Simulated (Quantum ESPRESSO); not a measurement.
# AgBr (Fm-3m): interpolated phonons against the q mesh

Aim: what coarser q meshes make of the phonon bands of AgBr (Fm-3m).

Program: Quantum ESPRESSO 7.5. Level of theory: DFT LDA, scalar-relativistic, plane waves, JTH PAW pseudopotentials. Results are calculated unless marked as measured.

Most raw output is cut from this account.

The database entry behind the starting cell differs from later determinations by our own check (about 0.6 % short of the room-temperature cell), so it need not match the best structure at ambient conditions.

### Step 1. The starting structure

The structure is cubic, space group Fm-3m (No. 225). Conventional cell: a = 5.740 Å, b = 5.740 Å, c = 5.740 Å, α = 90.00°, β = 90.00°, γ = 90.00°. Ag has 6 Br at 2.87 Å nearest. Nearest to Br lie 6 Ag at 2.87 Å. Farther neighbours and most contacts between anions are not listed.

As a file:

```
Ag Br
1.0
    -2.87015    0.00000    2.87015
     0.00000    2.87015    2.87015
    -2.87015    2.87015    0.00000
Ag Br
1 1
Cartesian
  0.0000 0.0000 0.0000
  -2.8702 2.8702 2.8702
```

### Step 2. A probe with smearing

Before anything dear is run, a loose run with smearing shows whether this is a metal and how far the cell is from rest.

probe.in reads:

```
 &control
    calculation='scf',
    prefix='x',
    outdir='./tmp',
    pseudo_dir='./pseudo',
    tprnfor=.true.,
    tstress=.true.,
    verbosity='high',
 /
 &system
    ibrav=2,
    celldm(1)=10.84759487,
    nat=2,
    ntyp=2,
    ecutwfc=40.0,
    ecutrho=200.0,
    occupations='smearing',
    smearing='gaussian',
    degauss=0.01,
 /
 &electrons
    conv_thr=1.0d-07,
    mixing_beta=0.7,
    electron_maxstep=100,
 /
ATOMIC_SPECIES
 Ag    107.8682  Ag.upf
 Br     79.9040  Br.upf
ATOMIC_POSITIONS crystal
 Ag     0.000000000   0.000000000   0.000000000
 Br     0.500000000   0.500000000   0.500000000
K_POINTS automatic
 6 6 6 0 0 0
```

The run is started by

```sh
$ OMP_NUM_THREADS=1 mpirun -n 4 pw.x -nk 4 -in probe.in > probe.out
```

Elapsed: 2.4 s, on 4 MPI ranks of Intel Xeon 6975P-C (Granite Rapids), shared host.

Read from the output:

```yaml
volume_per_atom: 23.64 Å³
pressure: -4.162 GPa
gap_on_the_k_mesh: 0.3711 eV
```

A gap of 0.37 eV opens on this mesh, so the crystal is taken as an insulator; the start stands at -4.2 GPa.

### Step 3. Relaxing the cell and atoms

Frequencies change by per cents with a per cent of volume, so the structure is first brought to rest at this level of theory.

relax.in reads:

```
 &control
    calculation='vc-relax',
    prefix='x',
    outdir='./tmp',
    pseudo_dir='./pseudo',
    tprnfor=.true.,
    tstress=.true.,
    forc_conv_thr=2.0d-05,
    etot_conv_thr=1.0d-07,
    nstep=40,
 /
 &system
    ibrav=2,
    celldm(1)=10.84759487,
    nat=2,
    ntyp=2,
    ecutwfc=40.0,
    ecutrho=200.0,
    occupations='fixed',
    nbnd=11,
 /
 &electrons
    conv_thr=1.0d-11,
    mixing_beta=0.7,
    electron_maxstep=100,
 /
 &ions
 /
 &cell
    press_conv_thr=0.1,
 /
ATOMIC_SPECIES
 Ag    107.8682  Ag.upf
 Br     79.9040  Br.upf
ATOMIC_POSITIONS crystal
 Ag     0.000000000   0.000000000   0.000000000
 Br     0.500000000   0.500000000   0.500000000
K_POINTS automatic
 10 10 10 0 0 0
```

The run is started by

```sh
$ OMP_NUM_THREADS=1 mpirun -n 4 pw.x -nk 4 -in relax.in > relax.out
```

It took 17 s on 4 MPI ranks.

The steps of the relaxation:

```csv
step,energy less that of the first step (eV),largest force (eV/Å),pressure (GPa),volume (Å³)
1,0.0000,0.0000,-4.21,47.29
2,-0.0236,0.0000,-3.30,46.28
3,-0.0470,0.0000,-1.68,44.80
4,-0.0537,0.0000,0.27,43.35
5,-0.0538,0.0000,-0.02,43.54
6,-0.0538,0.0000,0.00,43.53
7,-0.0531,0.0000,0.03,43.53
```

| conventional cell, symmetrised | before | after | change |
| --- | --- | --- | --- |
| a (Å) | 5.740 | 5.584 | -2.7 % |
| b (Å) | 5.740 | 5.584 | -2.7 % |
| c (Å) | 5.740 | 5.584 | -2.7 % |
| volume (Å³/atom) | 23.64 | 21.77 | -7.9 % |

The relaxed structure:

```
CELL_PARAMETERS angstrom
-2.79204 0.00000 2.79204
0.00000 2.79204 2.79204
-2.79204 2.79204 0.00000
ATOMIC_POSITIONS crystal
Ag 0.00000 0.00000 0.00000
Br 0.50000 0.50000 0.50000
```

The last row of the table of steps is pw.x's closing run on a basis chosen anew for the final cell, so its energy can jump.

Read from the output:

```yaml
volume_per_atom: 21.77 Å³
pressure: 0.033 GPa
gap_on_the_k_mesh: 0.3750 eV
```

The volume changes by -7.9 % from the cell with which this run began.

### Step 4. Self-consistent run for the response

Perturbation theory inherits every error of the wavefunctions, so the threshold is set near the limit of the arithmetic. With a gap, occupations are fixed, which also allows the response to an electric field.

scf.in reads:

```
 &control
    calculation='scf',
    prefix='x',
    outdir='./tmp',
    pseudo_dir='./pseudo',
    tprnfor=.true.,
    tstress=.true.,
 /
 &system
    ibrav=2,
    celldm(1)=10.55238094,
    nat=2,
    ntyp=2,
    ecutwfc=40.0,
    ecutrho=200.0,
    occupations='fixed',
    nbnd=11,
 /
 &electrons
    conv_thr=1.0d-12,
    mixing_beta=0.7,
    electron_maxstep=100,
 /
ATOMIC_SPECIES
 Ag    107.8682  Ag.upf
 Br     79.9040  Br.upf
ATOMIC_POSITIONS crystal
 Ag     0.000000000   0.000000000   0.000000000
 Br     0.500000000   0.500000000   0.500000000
K_POINTS automatic
 12 12 12 0 0 0
```

The run is started by

```sh
$ OMP_NUM_THREADS=1 mpirun -n 4 pw.x -nk 4 -in scf.in > scf.out
```

The job ended after 4.3 s (4 MPI ranks).

Numbers from this step:

| Quantity | Value |
| --- | --- |
| pressure | 0.032 GPa |
| gap on the k-mesh | 0.3751 eV |

The cell stands at 0.032 GPa, close enough for phonons.

### Step 5. Phonons on a q mesh

Linear response treats each wavevector in the unit cell, with no supercell; the 4×4×4 mesh fixes the range of the force constants to be had.

ph.in reads:

```
phonons
 &inputph
    prefix='x',
    outdir='./tmp',
    fildyn='x.dyn',
    tr2_ph=1.0d-18,
    epsil=.true.,
    ldisp=.true.,
    nq1=4,
    nq2=4,
    nq3=4,
 /
```

The run is started by

```sh
$ OMP_NUM_THREADS=1 mpirun -n 4 ph.x -nk 4 -in ph.in > ph.out
```

Elapsed: 22 min, on 4 MPI ranks; 89 min of CPU time.

Numbers from this step:

```
miss of the charge sum rule                                        : 1.20e-4 e
largest acoustic frequency at the zone centre before the sum rule  : 1.11 cm⁻¹
highest optical zone-centre mode (no LO-TO term)                   : 97.59 cm⁻¹
lowest optical zone-centre mode                                    : 97.59 cm⁻¹
mean high-frequency dielectric constant                            : 6.877
largest Born charge in size (third of the trace)                   : 1.507 e
lowest mode on the q mesh (acoustic ones at the zone centre apart) : 23.66 cm⁻¹
```

Frequencies (cm⁻¹) at each irreducible wavevector; negative means imaginary. Frequencies by wavevector:

```csv
q (fractions),star,mode 1,mode 2,mode 3,mode 4,mode 5,mode 6
0 0 0,1,1.11,1.11,1.11,97.59,97.59,97.59
0 0 0.25,8,36.88,36.88,74.01,88.25,88.25,139
0 0 -0.5,4,44.51,44.51,73.29,73.29,104.7,142.8
0 0.25 0.25,6,23.66,23.66,88.04,111.4,111.4,117.8
0 0.25 -0.5,24,43.19,59.99,70.13,102.6,114.8,141.3
0 0.25 -0.25,12,35.35,50.14,74.4,94.9,125.1,129.6
0 -0.5 -0.5,3,31.19,31.19,49.83,122.8,122.8,147.6
0.25 -0.5 -0.25,6,42.35,42.35,83.45,104.2,136.3,136.3
```

Born charge (rows field, columns displacement), before the sum rule (e), principal values of the symmetric part by kind of site:

| atom | atoms with these values | low | middle | high | mean |
| --- | --- | --- | --- | --- | --- |
| Ag1 | 1 | 1.51 | 1.51 | 1.51 | 1.51 |
| Br2 | 1 | -1.51 | -1.51 | -1.51 | -1.51 |

In full for Br2:

```
-1.51  0.00  0.00
 0.00 -1.51  0.00
 0.00  0.00 -1.51
```

High-frequency dielectric tensor:

```
6.88 0.00 0.00
0.00 6.88 0.00
0.00 0.00 6.88
```

The acoustic modes at Γ come out as far as 1.1 cm⁻¹ from zero, where they should vanish, a small numerical error; the Born charges miss their sum rule by 1.2e-4 e, which is good.

### Step 6. Force constants in real space

The dynamical matrices of the mesh are Fourier-transformed to force constants in real space, after the long-range dipole part is taken out.

q2r.in reads:

```
 &input
    fildyn='x.dyn',
    zasr='simple',
    flfrc='x.fc',
 /
```

The run is started by

```sh
$ q2r.x < q2r.in > q2r.out
```

Elapsed: 0.66 s, on 1 thread.

### Step 7. Dispersion

From the force constants any wavevector is cheap; points of the mesh come back as solved, but for the sum rule and, in polar crystals, the LO-TO term at Γ; the rest is interpolation.

matdyn.in reads:

```
 &input
    asr='simple',
    flfrc='x.fc',
    flfrq='x.freq',
    flvec='x.modes',
    q_in_band_form=.true.,
    q_in_cryst_coord=.true.,
 /
8
  0.0000000   0.0000000   0.0000000  12  ! GAMMA
  0.0000000   0.5000000   0.5000000  12  ! X
  0.0000000   0.6250000   0.3750000   1  ! U
 -0.3750000   0.3750000  -0.0000000  12  ! K
  0.0000000   0.0000000   0.0000000  12  ! GAMMA
  0.0000000   0.5000000  -0.0000000  12  ! L
 -0.2500000   0.5000000   0.2500000  12  ! W
  0.0000000   0.5000000   0.5000000   1  ! X
```

The run is started by

```sh
$ matdyn.x -in matdyn.in > matdyn.out
```

The job ended after 0.65 s (1 thread).

Read from the output:

| Item | Value |
| --- | --- |
| lowest frequency on the path | 0 cm⁻¹ |

Matdyn.x, sum rule simple. The phonon branches at the labelled points (cm⁻¹):

| point | branch 1 | branch 2 | branch 3 | branch 4 | branch 5 | branch 6 |
| --- | --- | --- | --- | --- | --- | --- |
| Γ | 0 | 0 | 0 | 98 | 98 | 133 |
| halfway | 24 | 24 | 88 | 111 | 111 | 118 |
| X | 31 | 31 | 50 | 123 | 123 | 148 |
| halfway | 36 | 46 | 49 | 118 | 126 | 146 |
| U | 45 | 46 | 70 | 106 | 130 | 142 |
| jump to K | 45 | 46 | 70 | 106 | 130 | 142 |
| halfway | 29 | 47 | 75 | 86 | 115 | 131 |
| Γ | 0 | 0 | 0 | 98 | 98 | 133 |
| halfway | 37 | 37 | 74 | 88 | 88 | 139 |
| L | 44 | 44 | 73 | 73 | 105 | 143 |
| halfway | 47 | 57 | 84 | 88 | 112 | 142 |
| W | 42 | 42 | 83 | 104 | 136 | 136 |
| halfway | 35 | 48 | 59 | 116 | 127 | 144 |
| X | 31 | 31 | 50 | 123 | 123 | 148 |

All branches are real along the path.

### Step 8. Density of states

Sums over the zone need many more wavevectors than were solved, so the interpolation is sampled on a dense mesh.

matdyn.in reads:

```
 &input
    asr='simple',
    flfrc='x.fc',
    dos=.true.,
    fldos='x.dos',
    nk1=14,
    nk2=14,
    nk3=14,
    deltaE=1.0,
 /
```

The run is started by

```sh
$ matdyn.x -in matdyn.in > matdyn.out
```

Elapsed: 1.5 s, on 1 thread.

Read from the output:

```
share of modes beyond 3i cm⁻¹ on the dense interpolated mesh : 0
zero-point energy per atom                                   : 15.75 meV
heat capacity at 300 K                                       : 24.55 J/(mol atoms K)
vibrational entropy at 300 K                                 : 50.36 J/(mol atoms K)
```

The phonon density of states has structure finer than the step of the table below, so its rows give means over 5 cm⁻¹, whole bins alone (the curve runs from 0 to 148 cm⁻¹). Peaks (cm⁻¹: height): total 45.0: 0.0923, 73.0: 0.0888, 94.0: 0.0701, 103.0: 0.0652, 141.0: 0.121; Ag 43.0: 0.0522, 73.0: 0.0737, 94.0: 0.0486, 103.0: 0.0376; Br 46.0: 0.0458, 141.0: 0.105.

Tetrahedra. Phonon density of states against wavenumber; means over each step; values in 1/cm⁻¹/cell:

```csv
wavenumber (cm⁻¹),total,Ag,Br
5,1.1e-4,6.3e-5,4.5e-5
10,0.00100,5.8e-4,4.2e-4
15,0.00315,0.00184,0.00131
20,0.00758,0.00451,0.00307
25,0.0158,0.00976,0.00603
30,0.0324,0.0210,0.0114
35,0.0525,0.0346,0.0178
40,0.0689,0.0446,0.0243
45,0.0810,0.0442,0.0368
50,0.0618,0.0328,0.0290
55,0.0582,0.0314,0.0268
60,0.0335,0.0205,0.0130
65,0.0157,0.0110,0.00465
70,0.0317,0.0237,0.00805
75,0.0726,0.0561,0.0164
80,0.0496,0.0376,0.0120
85,0.0371,0.0277,0.00945
90,0.0432,0.0277,0.0154
95,0.0605,0.0389,0.0216
100,0.0525,0.0267,0.0258
105,0.0501,0.0232,0.0270
110,0.0396,0.0144,0.0252
115,0.0357,0.0115,0.0242
120,0.0343,0.00984,0.0244
125,0.0389,0.00963,0.0293
130,0.0466,0.00991,0.0367
135,0.0552,0.00928,0.0460
140,0.0974,0.0135,0.0839
145,0.0158,0.00267,0.0131
```

Harmonic thermodynamic functions per atom, summed over the density of states scaled to three modes an atom; melting is ignored. Thermodynamic functions:

| T (K) | F_vib (meV/atom) | S (J/mol-atom/K) | C_V (J/mol-atom/K) |
| --- | --- | --- | --- |
| 0 | 15.75 | 0 | 0 |
| 50 | 13.59 | 11.27 | 15.58 |
| 100 | 4.13 | 24.46 | 21.74 |
| 200 | -30.35 | 40.49 | 24.06 |
| 300 | -77.76 | 50.36 | 24.55 |
| 400 | -133.8 | 57.45 | 24.72 |
| 500 | -196.3 | 62.97 | 24.8 |
| 600 | -264 | 67.5 | 24.84 |
| 700 | -336 | 71.33 | 24.87 |
| 800 | -411.7 | 74.65 | 24.89 |
| 900 | -490.6 | 77.58 | 24.9 |
| 1000 | -572.4 | 80.21 | 24.91 |

At 300 K the heat capacity has reached 98 % of the Dulong-Petit value.

### Step 9. Modes with the sum rule

A rigid shift of the crystal must cost nothing, but grids and finite bases break this; the acoustic sum rule is imposed before the matrix is diagonalised again. With Born charges the intensities follow, and the static dielectric tensor.

dynmat.in reads:

```
 &input
    fildyn='x.dyn1',
    asr='simple',
    fileig='dynmat.eig',
    lperm=.true.,
 /
```

The run is started by

```sh
$ dynmat.x -in dynmat.in > dynmat.out
```

It took 0.61 s on 1 thread.

This step gave:

* mean static dielectric constant: 12.75

Unit eigenvectors of the mass-weighted matrix after the sum rule; no LO-TO term. The modes at Γ (shares of kinetic energy by element, %):

```
mode  frequency (cm⁻¹)  symmetry  Ag %  Br %
   1               0.0  acoustic    57    43
   2               0.0  acoustic    57    43
   3               0.0  acoustic    57    43
   4              97.6       T1u    43    57
   5              97.6       T1u    43    57
   6              97.6       T1u    43    57
```

Displacements in mode 5 (97.6 cm⁻¹), the largest set to 1:
```
Ag1  0.00  0.00 -0.74
Br2  0.00  0.00  1.00
```

Degenerate modes summed, no LO-TO term. Infrared lines, with heights relative to the strongest:

| position (cm⁻¹) | lines merged | label | IR intensity, relative |
| --- | --- | --- | --- |
| 98 | 3 | T1u | 100 |

Static dielectric tensor (ions relaxed, fixed cell):

```
12.75  0.00  0.00
 0.00 12.75  0.00
 0.00  0.00 12.75
```

The rule moves no optical mode by more than 0.1 cm⁻¹.

### Step 10. The LO-TO splitting (1 0 0)

A longitudinal polar mode sets up a macroscopic field that stiffens it; the term hangs on the direction from which q goes to zero.

dynmat.in reads:

```
 &input
    fildyn='x.dyn1',
    asr='simple',
    fileig='dynmat.eig',
    q(1)=1.0,
    q(2)=0.0,
    q(3)=0.0,
 /
```

The run is started by

```sh
$ dynmat.x -in dynmat.in > dynmat.out
```

It took 0.61 s on 1 thread.

Numbers from this step:

```yaml
highest_mode_moved_by_the_lo_to_term: 132.9 cm⁻¹
```

Zone-centre frequencies as printed; negative means imaginary. Modes:

```
mode  frequency (cm⁻¹)
   1                 0
   2                 0
   3                 0
   4             97.59
   5             97.59
   6             132.9
```

The field moves one mode, from 98 to 133 cm⁻¹; the others stay.

### Step 11. Phonons on a q mesh, q mesh 1×1×1

Linear response treats each wavevector in the unit cell, with no supercell; the 1×1×1 mesh fixes the range of the force constants to be had.

It starts from a fresh copy of the ground state of step 4.

ph.in: that of step 5 with these lines changed.

```diff
@@ -8,5 +8,5 @@
     ldisp=.true.,
-    nq1=4,
-    nq2=4,
-    nq3=4,
+    nq1=1,
+    nq2=1,
+    nq3=1,
  /
```

The run is started by

```sh
$ OMP_NUM_THREADS=1 mpirun -n 4 ph.x -nk 4 -in ph.in > ph.out
```

Wall time 50 s (4 MPI ranks).

This step gave:

```yaml
lowest_mode_on_the_q_mesh_acoustic_ones_at_the_zone_centre_apart: 97.59 cm⁻¹
```

Frequencies (cm⁻¹) at each irreducible wavevector; negative means imaginary. Frequencies by wavevector:

```
q (fractions)  star  mode 1  mode 2  mode 3  mode 4  mode 5  mode 6
        0 0 0     1    1.11    1.11    1.11   97.59   97.59   97.59
```

### Step 12. Force constants in real space, q mesh 1×1×1

q2r.in is that of step 6.

The run is started by

```sh
$ q2r.x < q2r.in > q2r.out
```

Elapsed: 0.63 s, on 1 thread.

### Step 13. Interpolated phonon bands, q mesh 1×1×1

matdyn.in reads:

```
 &input
    asr='simple',
    flfrc='x.fc',
    flfrq='x.freq',
    flvec='x.modes',
    q_in_band_form=.true.,
    q_in_cryst_coord=.true.,
 /
8
  0.0000000   0.0000000   0.0000000  12  ! GAMMA
  0.0000000   0.5000000   0.5000000  12  ! X
  0.0000000   0.6250000   0.3750000   1  ! U
 -0.3750000   0.3750000  -0.0000000  12  ! K
  0.0000000   0.0000000   0.0000000  12  ! GAMMA
  0.0000000   0.5000000  -0.0000000  12  ! L
 -0.2500000   0.5000000   0.2500000  12  ! W
  0.0000000   0.5000000   0.5000000   1  ! X
```

The run is started by

```sh
$ matdyn.x -in matdyn.in > matdyn.out
```

The job ended after 0.63 s (1 thread).

Matdyn.x, sum rule simple. The phonon branches at the labelled points (cm⁻¹):

```
    point  branch 1  branch 2  branch 3  branch 4  branch 5  branch 6
        Γ         0         0         0        98        98       133
  halfway        39        39        39        89        89       122
        X        55        55        56        80        80       104
  halfway        57        57        58        79        79       103
        U        62        62        63        76        76        98
jump to K        62        62        71        76        76        92
  halfway        44        44        44        87        87       120
        Γ         0         0         0        98        98       133
  halfway        37        37        37        90        90       124
        L        64        64        68        74        74       100
  halfway        64        64        68        74        74        99
        W        64        64        67        74        74        94
  halfway        59        59        59        78        78       101
        X        55        55        56        80        80       104
```

### Step 14. Density of states, q mesh 1×1×1

matdyn.in reads:

```
 &input
    asr='simple',
    flfrc='x.fc',
    dos=.true.,
    fldos='x.dos',
    nk1=14,
    nk2=14,
    nk3=14,
    deltaE=1.0,
 /
```

The run is started by

```sh
$ matdyn.x -in matdyn.in > matdyn.out
```

It took 1.4 s on 1 thread.

The phonon density of states has structure finer than the step of the table below, so its rows give means over 5 cm⁻¹, whole bins alone (the curve runs from 0 to 133 cm⁻¹). Peaks (cm⁻¹: height): total 63.0: 0.285, 75.0: 0.268; Ag 63.0: 0.266, 73.0: 0.0757; Br 75.0: 0.246.

Tetrahedra. Table of phonon density of states by wavenumber; means over each step; values in 1/cm⁻¹/cell:

```
wavenumber (cm⁻¹)    total       Ag       Br
                5   1.5e-4   8.9e-5   6.7e-5
               10  0.00102   5.9e-4   4.3e-4
               15  0.00295  0.00171  0.00125
               20  0.00588  0.00341  0.00246
               25  0.00959  0.00561  0.00398
               30   0.0148  0.00872  0.00606
               35   0.0218   0.0130  0.00879
               40   0.0313   0.0190   0.0123
               45   0.0448   0.0279   0.0169
               50   0.0633   0.0411   0.0222
               55   0.0943   0.0666   0.0277
               60    0.156    0.129   0.0270
               65   0.0825   0.0706   0.0119
               70   0.0577   0.0464   0.0113
               75    0.147   0.0313    0.116
               80    0.123   0.0326   0.0902
               85   0.0770   0.0240   0.0529
               90   0.0709   0.0203   0.0507
               95   0.0555   0.0160   0.0395
              100   0.0291  0.00804   0.0210
              105   0.0177  0.00555   0.0121
              110   0.0143  0.00506  0.00919
              115   0.0214  0.00829   0.0131
              120   0.0206  0.00829   0.0123
              125   0.0147  0.00607  0.00865
              130  0.00765  0.00322  0.00443
```

### Step 15. Side by side: q mesh 4x4x4 and q mesh 1x1x1

Numbers from this step:

```
root-mean-square difference on the path : 26.6 cm⁻¹
largest difference on the path          : 62.3 cm⁻¹
```

The two runs side by side. Further quantities:

| quantity | q mesh 4x4x4 | q mesh 1x1x1 |
| --- | --- | --- |
| CPU time (s, shared host) | 5400 | 220 |

### Step 16. Linear response on the mesh, q mesh 2×2×2

Linear response treats each wavevector in the unit cell, with no supercell; the 2×2×2 mesh fixes the range of the force constants to be had.

It starts from a fresh copy of the ground state of step 4.

ph.in: that of step 11 with these lines changed.

```diff
@@ -8,5 +8,5 @@
     ldisp=.true.,
-    nq1=1,
-    nq2=1,
-    nq3=1,
+    nq1=2,
+    nq2=2,
+    nq3=2,
  /
```

The run is started by

```sh
$ OMP_NUM_THREADS=1 mpirun -n 4 ph.x -nk 4 -in ph.in > ph.out
```

Elapsed: 3.2 min, on 4 MPI ranks.

This step gave:

```
lowest mode on the q mesh (acoustic ones at the zone centre apart) : 31.19 cm⁻¹
```

Frequencies (cm⁻¹) at each irreducible wavevector; negative means imaginary. Frequencies by wavevector:

```csv
q (fractions),star,mode 1,mode 2,mode 3,mode 4,mode 5,mode 6
0 0 0,1,1.11,1.11,1.11,97.59,97.59,97.59
0 0 -0.5,4,44.51,44.51,73.29,73.29,104.7,142.8
0 -0.5 -0.5,3,31.19,31.19,49.83,122.8,122.8,147.6
```

### Step 17. Fourier transform to real space, q mesh 2×2×2

q2r.in is that of step 12.

The run is started by

```sh
$ q2r.x < q2r.in > q2r.out
```

Elapsed: 0.64 s, on 1 thread.

(Part 1 of 2 ends here.)

[Host names and launcher messages were left out of these logs when they were recorded.]

[Logs are printed without paths, hosts, clocks, repeated set-up lines and the standing remarks that a program may print on its own settings, such as how far it seeks lower states.]

[Hosts, paths, dates, database ids (printed as entryN), source tags and the programs' standing remarks are cut or masked in the printed files.]
